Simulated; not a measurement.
# KCl: photoexcited carriers and the lattice, part 2 of 3

What does a dense electron–hole plasma do to the lattice of KCl? The cell was relaxed beforehand at this level; its volume lies 15.0 % under that of the starting entry.

DFT LDA, scalar-relativistic, plane waves, PAW.

So far. Step 3 (Ground state, excited electrons 0 e/cell): At this level the gap is 5.12 eV on the k-mesh of the self-consistent run, which can miss the band edges. The relaxed cell has a = 3.636 Å (conventional setting).

### 4. Phonons, excited electrons 0 e/cell

The force constants come from forces on displaced atoms.

input.yaml reads:

```yaml
crystal:
  lattice:
    - [3.6362932731, 0.0, 0.0]
    - [0.0, 3.6362932731, 0.0]
    - [0.0, 0.0, 3.6362932731]
  atoms:
    - { symbol: K, position: [0.0, 0.0, 0.0] }
    - { symbol: Cl, position: [0.5, 0.5, 0.5] }
kpoints:
  mp_grid: { grid: [10, 10, 10] }
hamiltonian:
  xc: lda
scf:
  occupations: { method: fermi_dirac, width: 0.026 }
  n_extra_bands: 8
output:
  eigenvalues: true
phonons:
  method: fd
  supercell: [2, 2, 2]
  temperatures: { t_max: 1000, t_step: 50 }
  qpath:
    path:
      - [[0.0, 0.0, 0.0], [0.0, 0.5, 0.0], [0.5, 0.5, 0.0], [0.0, 0.0, 0.0], [0.5, 0.5, 0.5], [0.0, 0.5, 0.0]]
      - [[0.5, 0.5, 0.5], [0.5, 0.5, 0.0]]
    npoints: 10
```

Launch:

```
dft run input.yaml --threads 4 --pin off --max-ram 8192MiB --backend cpu --events-out ev --progress --plain --runs-dir out
```

Numbers of over 12 decimals in the logs are rounded to 6 here.

The log of the run:

```text
[...]
Crystal: 16 atoms, lattice volume = 384.651 Å³
Basis set: ecut = 420 eV, 7497 PW (Γ)
Bands: 128, of which v1, the nominal top of the filled ones, is band 64 counted from 1 (63 counted from 0)
Symmetry: 384 space group operations
k-points: 10 of 125
[...]
SCF iter   1: F=—  HF=-20353.848248 eV  |F-HF|=—  |Δ(HF+E_count)|=         —  Δρ=2.13e-8  dr2=2.21e-12  ethr=1.00e-12  ⟨swp⟩=3.0  Hψ=2815  notcnv=0
[...]
SCF iter   2: F=-20353.848248 eV  HF=-20353.848248 eV  |F-HF|=3.64e-12  |Δ(HF+E_count)|=    0.00e0  Δρ=6.06e-9  dr2=1.87e-13  ethr=1.00e-12  ⟨swp⟩=3.0  Hψ=2143  notcnv=0
SCF 1 converged in 2 iterations: F = -20353.848248 eV  dr2 = 1.87e-13
[...]
Crystal: 2 atoms, lattice volume = 48.081 Å³
Basis set: ecut = 420 eV, 925 PW (Γ), exchange–correlation on 50×50×50 points (8 copies of the dense FFT grid, shifted against one another)
Bands: 16, of which v1, the nominal top of the filled ones, is band 8 counted from 1 (7 counted from 0)
Symmetry: 48 space group operations
k-points: 56 of 1000
[...]
SCF iter   3: F=-2544.231031 eV  HF=-2544.231031 eV  |F-HF|=3.87e-11  |Δ(HF+E_count)|=  7.64e-11  Δρ=5.15e-7  dr2=6.80e-11  ethr=1.91e-12  ⟨swp⟩=1.0  Hψ=2283  notcnv=0
SCF 2 converged in 3 iterations: F = -2544.231031 eV  dr2 = 6.80e-11
[...]
k-points: 126 of 1000 (irreducible under 8 space group operations, time reversal used)
[...]
SCF iter   3: F=-2544.231031 eV  HF=-2544.231031 eV  |F-HF|=5.00e-11  |Δ(HF+E_count)|=  1.20e-10  Δρ=4.64e-7  dr2=7.14e-11  ethr=1.00e-12  ⟨swp⟩=6.2  Hψ=12673  notcnv=0
SCF 3 converged in 3 iterations: F = -2544.231031 eV  dr2 = 7.14e-11
DFPT response loops at Γ: preconditioner auto → none (the input reference at scf.mixing.eps_inf says where Resta's filter doesn't serve); β = 0.50; Broyden in place of MSR1
Symmetry: 8 space group operations
k-points: 18 of 125 (time reversal used)
[...]
SCF iter   7: F=-20353.848242 eV  HF=-20353.848242 eV  |F-HF|=7.28e-12  |Δ(HF+E_count)|=    0.00e0  Δρ=1.16e-8  dr2=4.68e-13  ethr=1.00e-12  ⟨swp⟩=4.0  Hψ=5825  notcnv=0
SCF 4 converged in 7 iterations: F = -20353.848242 eV  dr2 = 4.68e-13
[...]
SCF iter   6: F=-20353.848241 eV  HF=-20353.848241 eV  |F-HF|=0.00e0  |Δ(HF+E_count)|=  3.64e-12  Δρ=2.35e-8  dr2=2.28e-12  ethr=1.00e-12  ⟨swp⟩=5.0  Hψ=6606  notcnv=0
SCF 5 converged in 6 iterations: F = -20353.848241 eV  dr2 = 2.28e-12
SCF converged after 2 iterations
Free energy (F): -20353.848248 eV
[...]
Internal energy: -20353.848248 eV  (E = F + TS)
E sigma→0 (E₀):  -20353.848248 eV
Fermi energy:    5.877313 eV
[...]
--- Band table (eV; the first three rows and the last of 10) ---
  k-point 0: bands = [... 60 lower, 3.0519, 3.2904, 3.2904, 3.2904, 8.4099, 9.1659, 9.1659, 9.1659, ... 60 higher]
  k-point 1: bands = [... 60 lower, 3.0455, 3.0692, 3.2584, 3.2584, 8.6929, 9.3574, 9.3574, 9.3794, ... 60 higher]
  k-point 2: bands = [... 60 lower, 3.0810, 3.0810, 3.1770, 3.1770, 9.3554, 9.6877, 9.8708, 9.8708, ... 60 higher]
  k-point 9: bands = [... 60 lower, 2.4947, 2.4948, 2.4948, 2.4948, 10.7145, 10.9324, 10.9324, 10.9324, ... 60 higher]
--- Phonons: 2 displaced members + reference (amplitude 0.0025 Å, Σ member SCF iterations 13) ---
  symmetry images taken by strict's conditions (phonons.symmetry_images: auto; settled by no image being taken that strict refuses)
  ASR residual: 3.164e-4 → 0.000e0 eV/Å²; symmetrization residual: 5.682e-5 eV/Å²
  largest component of a force at the reference: 3.6e-29 eV/Å
  ASR residual per site (eV/Å²): 6.19e-5 3.16e-4
  Γ frequencies (cm⁻¹): 0.00 0.00 0.00 136.05 136.05 136.05
  Unit cell's response to a homogeneous field, on a k mesh of 10×10×10: 1 representative field direction (Σ response iterations 7)
  ε∞ (high-frequency dielectric tensor):
        2.825703    -0.000000    -0.000000
       -0.000000     2.825703     0.000000
        0.000000     0.000000     2.825703
  ε⁰ (static dielectric tensor): not given — the deck does not say what the cell's rigid motions are, and on a molecule in a box or a wire the rigid rotations would enter the sum over the modes at Γ. For a crystal or a slab, whose only rigid motions are the translations, set phonons.rigid_motions: translations.
  Born effective charges Z* (e; rows j = field, columns β = displacement):
    site 0:
         1.18442    0.00000    0.00000
         0.00000    1.18442    0.00000
        -0.00000    0.00000    1.18442
    site 1:
        -1.18442   -0.00000    0.00000
        -0.00000   -1.18442    0.00000
         0.00000    0.00000   -1.18442
  Z* charge neutrality: 4.610e-6 e pre-enforcement
  k-mesh period / interband length: 36.4 Å / 1.47 Å = 24.67 at k = (0.0000, 0.0000, 0.0000), direct gap 5.358 eV — 14 or more, which is no proof of convergence
  optical modes at Γ without the LO–TO term, one row a degenerate level:
      ω (cm⁻¹)  modes    IR ((D/Å)²/amu)
        136.05      3             5.2223
  optical modes at Γ + LO–TO along q̂ = [1.0000, 0.0000, 0.0000]:
      ω (cm⁻¹)  modes    IR ((D/Å)²/amu)
        136.05      2             3.4815
        214.10      1             1.7408
  optical modes at Γ + LO–TO along q̂ = [0.0000, 1.0000, 0.0000]:
      ω (cm⁻¹)  modes    IR ((D/Å)²/amu)
        136.05      2             3.4815
        214.10      1             1.7408
  optical modes at Γ + LO–TO along q̂ = [0.0000, 0.0000, 1.0000]:
      ω (cm⁻¹)  modes    IR ((D/Å)²/amu)
        136.05      2             3.4815
        214.10      1             1.7408
  density of states and harmonic sums: on the 18×18×18 q-mesh, interpolated from the force constants of a 2×2×2 supercell (with the dipole–dipole term)
  largest difference from the sums on the solved wave vectors: F 7.01e-2 eV, S 1.02e-4 and C_V 3.22e-5 eV/K
  zero-point energy: 0.045590 eV/cell   skipped modes (ω ≤ 0): 3   left out of the sums: 8.57e-5 of the cell's modes: C_V's classical limit lies that fraction below 3 k_B per atom; for a crystal, a wire or a layer, F and S can be off by more, and a phonons.interpolated_qmesh denser along its periods is the remedy for the sampling
```

It took 34 s on 4 threads of Arm Neoverse V1, shared host; peak memory 1.9 GiB; 2.2 min of CPU time.

This step gave:

```
free energy               : -20353.8482 eV
supercell atoms           : 16
Γ frequencies             : 0, 0, 0, 136.1, 136.1, 136.1 cm⁻¹ (negative: imaginary), no LO-TO term
ε static absent           : rigid_motions_undeclared
lowest on path            : 0 cm⁻¹
zero point energy         : 0.04559 eV/cell
point group               : m-3m
unstable on mesh          : no
share imaginary           : 0
highest frequency         : 213.7 cm⁻¹
mean frequency            : 122.6 cm⁻¹
Debye temperature moment2 : 237 K, from the second moment of the spectrum
log mean frequency        : 116.8 cm⁻¹
```

LO-TO term included. The phonon branches at the labelled points (cm⁻¹):

```
    point  branch 1  branch 2  branch 3  branch 4  branch 5  branch 6
        Γ         0         0         0       136       136       214
  halfway        47        47       103       124       124       207
        X        87        87        96        96       172       178
  halfway        84        91       110       124       159       169
        M        80        85       116       116       169       169
  halfway        59        83       114       122       154       175
        Γ         0         0         0       136       136       214
  halfway        90        90       130       143       143       153
        R       128       128       128       153       153       153
  halfway       107       108       119       124       152       164
        X        87        87        96        96       172       178
jump to R       128       128       128       153       153       153
  halfway       107       120       120       124       163       163
        M        80        85       116       116       169       169
```

The phonon branches as a text plot (rows in cm⁻¹):

```
    210 |****                   ****
    201 |    **                *    *
    192 |                     *      **
    183 |      *
    174 |       ****         *         *              ****
    165 |      *  ***********                      *** *     ****
    156 |           *     ****          *  ************   ***
    147 |                     **        *****    *
    138 |**   *           ***   ********          *        *
    129 |  *        *    *     **       ***  ****  *      * *
    120 |   **     * ****    **            **    *****     ******
    112 |     *   * **  **   *         *   *       ****     **
    103 |   *  * ***      *** *          **         *****     *
     94 |       ****     ****        ** *             ****    **
     85 |      **********    * *                        **     **
     76 |              ****            *
     67 |  *  *            ** *     *
     58 |    *               *  *    **
     49 |   *                 **
     40 | *                    **   *
     31 |  *                     * *
     22 |**                     ** *
     13 |*                       *
      4 |                         *
         Γ      X      M          Γ            R        X|R     M
```

The phonon density of states has structure finer than the step of the table below, so its rows give means over 10 cm⁻¹, whole bins alone (the curve runs from 1 to 215 cm⁻¹). Peaks (cm⁻¹: height): 115.0: 0.0794, 121.0: 0.0813, 167.0: 0.0718.

Tetrahedra on 18 18 18, mean over bins of 2 cm⁻¹. The phonon density of states by wavenumber; means over each step:

```
wavenumber (cm⁻¹)  phonon density of states (1/cm⁻¹/cell)
               10                                  2.2e-4
               20                                 0.00103
               30                                 0.00264
               40                                 0.00493
               50                                 0.00838
               60                                  0.0134
               70                                  0.0210
               80                                  0.0376
               90                                  0.0441
              100                                  0.0519
              110                                  0.0660
              120                                  0.0752
              130                                  0.0613
              140                                  0.0363
              150                                  0.0434
              160                                  0.0630
              170                                  0.0376
              180                                  0.0139
              190                                 0.00915
              200                                 0.00629
              210                                 0.00270
```

### 5. Self-consistent run, excited carriers

input.yaml, the sections that differ from step 4:

```yaml
scf:
  occupations: { method: fermi_dirac, width: 0.026, conduction_electrons: 0.04 }
  n_extra_bands: 8
output:
  forces: true
  stress: true
  eigenvalues: true
  populations: true
# crystal, kpoints, hamiltonian: as in step 4
# phonons: removed
```

The log of the run:

```text
[...]
Crystal: 2 atoms, lattice volume = 48.081 Å³
Basis set: ecut = 420 eV, 925 PW (Γ)
Bands: 17, of which v1, the nominal top of the filled ones, is band 8 counted from 1 (7 counted from 0)
Symmetry: 48 space group operations
[...]
k-points: 56 of 1000
[...]
k-point 1: bands = [... 4 lower, -7.7031, 2.7207, 2.9812, 2.9812, 8.6768, 9.4094, 9.5953, 14.0722, ... 5 higher]
  k-point 2: bands = [... 4 lower, -7.6674, 2.1229, 2.9640, 2.9640, 9.3389, 9.6872, 10.3521, 13.9960, ... 5 higher]
  k-point 55: bands = [... 4 lower, -8.0008, 1.4249, 1.4249, 1.4249, 12.2110, 12.2110, 12.2110, 13.6693, ... 5 higher]
--- Löwdin populations: 2 sites ---
  site symbol       q [e]
     0      K      8.2738
     1     Cl      7.6486
  spilling = 0.004850 (of n_electrons = 16.000000)
[key lines of the parts left out:]
SCF converged after 7 iterations
Free energy (F): -2544.006937 eV
Fermi energy:    6.140633 (holes 3.166655, electrons 9.114612) eV
P = ⅓ Tr σ = 0.7408 GPa (7.408 kbar)
```

It took 0.95 s on 4 threads; peak memory 0.35 GiB; 3.3 s of CPU time.

### 6. Phonons, excited electrons 0.04 e/cell

input.yaml, the sections that differ from step 5:

```yaml
output:
  eigenvalues: true
phonons:
  method: fd
  supercell: [2, 2, 2]
  temperatures: { t_max: 1000, t_step: 50 }
  qpath:
    path:
      - [[0.0, 0.0, 0.0], [0.0, 0.5, 0.0], [0.5, 0.5, 0.0], [0.0, 0.0, 0.0], [0.5, 0.5, 0.5], [0.0, 0.5, 0.0]]
      - [[0.5, 0.5, 0.5], [0.5, 0.5, 0.0]]
    npoints: 10
# crystal, kpoints, hamiltonian, scf: as in step 5
```

The log of the run:

```text
[...]
Crystal: 2 atoms, lattice volume = 48.081 Å³
Basis set: ecut = 420 eV, 925 PW (Γ)
Bands: 17, of which v1, the nominal top of the filled ones, is band 8 counted from 1 (7 counted from 0)
Symmetry: 48 space group operations
k-points: 56 of 1000
[...]
SCF iter   1: F=—  HF=-2544.945218 eV  |F-HF|=—  |Δ(HF+E_count)|=         —  Δρ=5.38e-2  dr2=2.30e0  ethr=3.10e-3  ⟨swp⟩=6.4  Hψ=5851  notcnv=0
[...]
k-point 2: bands = [... 4 lower, -24.1060, -24.1060, -24.0810, -24.0702, -9.7848, -9.7147, -9.6980, -9.6980, ... 124 higher]
  k-point 9: bands = [... 4 lower, -24.1069, -24.1069, -24.1069, -24.0954, -9.6365, -9.5897, -9.5897, -9.5897, ... 124 higher]
[...]
ASR residual: 2.120e-4 → 0.000e0 eV/Å²; symmetrization residual: 2.670e-5 eV/Å²
  largest component of a force at the reference: 4.2e-29 eV/Å
  ASR residual per site (eV/Å²): 2.12e-4 1.64e-4
  Γ frequencies (cm⁻¹): 0.00 0.00 0.00 137.14 137.14 137.14
[...]
[key lines of the parts left out:]
SCF converged after 2 iterations
Free energy (F): -20352.055499 eV
Fermi energy:    6.140531 (holes 3.166433, electrons 9.114629) eV
```

The job ended after 35 s (4 threads; peak memory 1.8 GiB).

### 7. Self-consistent run, excited carriers

input.yaml, the sections that differ from step 6:

```yaml
scf:
  occupations: { method: fermi_dirac, width: 0.026, conduction_electrons: 0.12 }
  n_extra_bands: 8
output:
  forces: true
  stress: true
  eigenvalues: true
  populations: true
# crystal, kpoints, hamiltonian: as in step 6
# phonons: removed
```

The log of the run:

```text
[...]
Crystal: 2 atoms, lattice volume = 48.081 Å³
Basis set: ecut = 420 eV, 925 PW (Γ)
Bands: 17, of which v1, the nominal top of the filled ones, is band 8 counted from 1 (7 counted from 0)
Symmetry: 48 space group operations
[...]
k-points: 56 of 1000
[...]
k-point 1: bands = [... 4 lower, -7.6135, 2.5845, 2.8384, 2.8384, 8.6471, 9.4111, 9.5937, 14.1131, ... 5 higher]
  k-point 2: bands = [... 4 lower, -7.5918, 1.9983, 2.8213, 2.8213, 9.3080, 9.6915, 10.3432, 14.0336, ... 5 higher]
  k-point 55: bands = [... 4 lower, -7.9081, 1.3053, 1.3053, 1.3053, 12.1885, 12.1885, 12.1885, 13.6746, ... 5 higher]
--- Löwdin populations: 2 sites ---
  site symbol       q [e]
     0      K      8.3093
     1     Cl      7.5884
  spilling = 0.006391 (of n_electrons = 16.000000)
[key lines of the parts left out:]
SCF converged after 7 iterations
Free energy (F): -2543.506032 eV
Fermi energy:    6.179630 (holes 2.934830, electrons 9.424430) eV
P = ⅓ Tr σ = 1.3424 GPa (13.424 kbar)
```

Run time: 0.93 s. Hardware: 4 threads; peak memory 0.35 GiB.

### 8. Phonons, excited electrons 0.12 e/cell

input.yaml, the sections that differ from step 7:

```yaml
output:
  eigenvalues: true
phonons:
  method: fd
  supercell: [2, 2, 2]
  temperatures: { t_max: 1000, t_step: 50 }
  qpath:
    path:
      - [[0.0, 0.0, 0.0], [0.0, 0.5, 0.0], [0.5, 0.5, 0.0], [0.0, 0.0, 0.0], [0.5, 0.5, 0.5], [0.0, 0.5, 0.0]]
      - [[0.5, 0.5, 0.5], [0.5, 0.5, 0.0]]
    npoints: 10
# crystal, kpoints, hamiltonian, scf: as in step 7
```

The log of the run:

```text
[...]
Crystal: 2 atoms, lattice volume = 48.081 Å³
Basis set: ecut = 420 eV, 925 PW (Γ)
Bands: 17, of which v1, the nominal top of the filled ones, is band 8 counted from 1 (7 counted from 0)
Symmetry: 48 space group operations
k-points: 56 of 1000
[...]
SCF iter   1: F=—  HF=-2544.586300 eV  |F-HF|=—  |Δ(HF+E_count)|=         —  Δρ=5.67e-2  dr2=2.66e0  ethr=3.10e-3  ⟨swp⟩=6.4  Hψ=5851  notcnv=0
[...]
k-point 2: bands = [... 4 lower, -24.0045, -24.0045, -23.9792, -23.9683, -9.9139, -9.8577, -9.8208, -9.8208, ... 124 higher]
  k-point 9: bands = [... 4 lower, -24.0053, -24.0053, -24.0053, -23.9938, -9.7748, -9.7259, -9.7259, -9.7259, ... 124 higher]
[...]
ASR residual: 1.135e-4 → 0.000e0 eV/Å²; symmetrization residual: 2.982e-5 eV/Å²
  largest component of a force at the reference: 4.9e-29 eV/Å
  ASR residual per site (eV/Å²): 1.14e-4 1.32e-5
  Γ frequencies (cm⁻¹): 0.00 0.00 0.00 142.07 142.07 142.07
[...]
[key lines of the parts left out:]
SCF converged after 2 iterations
Free energy (F): -20348.048258 eV
Fermi energy:    6.179595 (holes 2.934764, electrons 9.424427) eV
```

It took 36 s on 4 threads; peak memory 1.8 GiB; 2.4 min of CPU time.

No LO-TO term. Phonon branches along the path, in cm⁻¹:

```
    point  branch 1  branch 2  branch 3  branch 4  branch 5  branch 6
        Γ         0         0         0       142       142       142
  halfway        48        48        85       129       129       146
        X        87        87       102       102       133       139
  halfway        86       100       104       106       150       151
        M        85       107       107       109       165       165
  halfway        64        72       114       121       125       153
        Γ         0         0         0       142       142       142
  halfway        87        87       108       128       144       144
        R       126       126       126       142       142       142
  halfway        97       105       112       125       150       151
        X        87        87       102       102       133       139
jump to R       126       126       126       142       142       142
  halfway       107       114       114       127       156       156
        M        85       107       107       109       165       165
```

The phonon branches as a text plot (rows in cm⁻¹):

```
    162 |            ******                                   ***
    155 |           *    * ***                              **
    148 |   ***    *      *   **           ***   ******    *
    141 |***   ****             ******************    *****
    134 |  *    **         **  *    *             *     ** **
    127 |   *  *             **      ** *    ****  **     *  *
    121 |    **            ***         *    **  ***  *     *
    114 |                 ****             **    **** *     ****
    107 |     **   *******             *****      **** *     ****
    100 |    *  *****    *               **        *******
     93 |         *       *   *                      * *      *
     86 |   *   ********** **        ** *             ****     **
     79 |      *          *
     72 |                  *** *       *
     65 |     *              *
     59 |    *                *     *
     52 |  *                  * *    **
     45 |   *                  *
     38 | *                    *    *
     31 |  *                    *  *
     24 |                       **
     17 |**                      * *
     10 |*                       *
      3 |                         *
         Γ      X      M          Γ            R        X|R     M
```

The highest branch reaches 165 cm⁻¹ on this path, at M. No branch goes imaginary on this path.

(Continued in part 3 of 3.)

[Launcher and loader lines and one remark on files are left out of these logs.]

[Logs are printed without paths, hosts, clocks, repeated set-up lines and the standing remarks that a program may print on its own settings, such as how far it seeks lower states.]

[Hosts, paths, dates, database ids (printed as entryN), source tags and the programs' standing remarks are cut or masked in the printed files.]
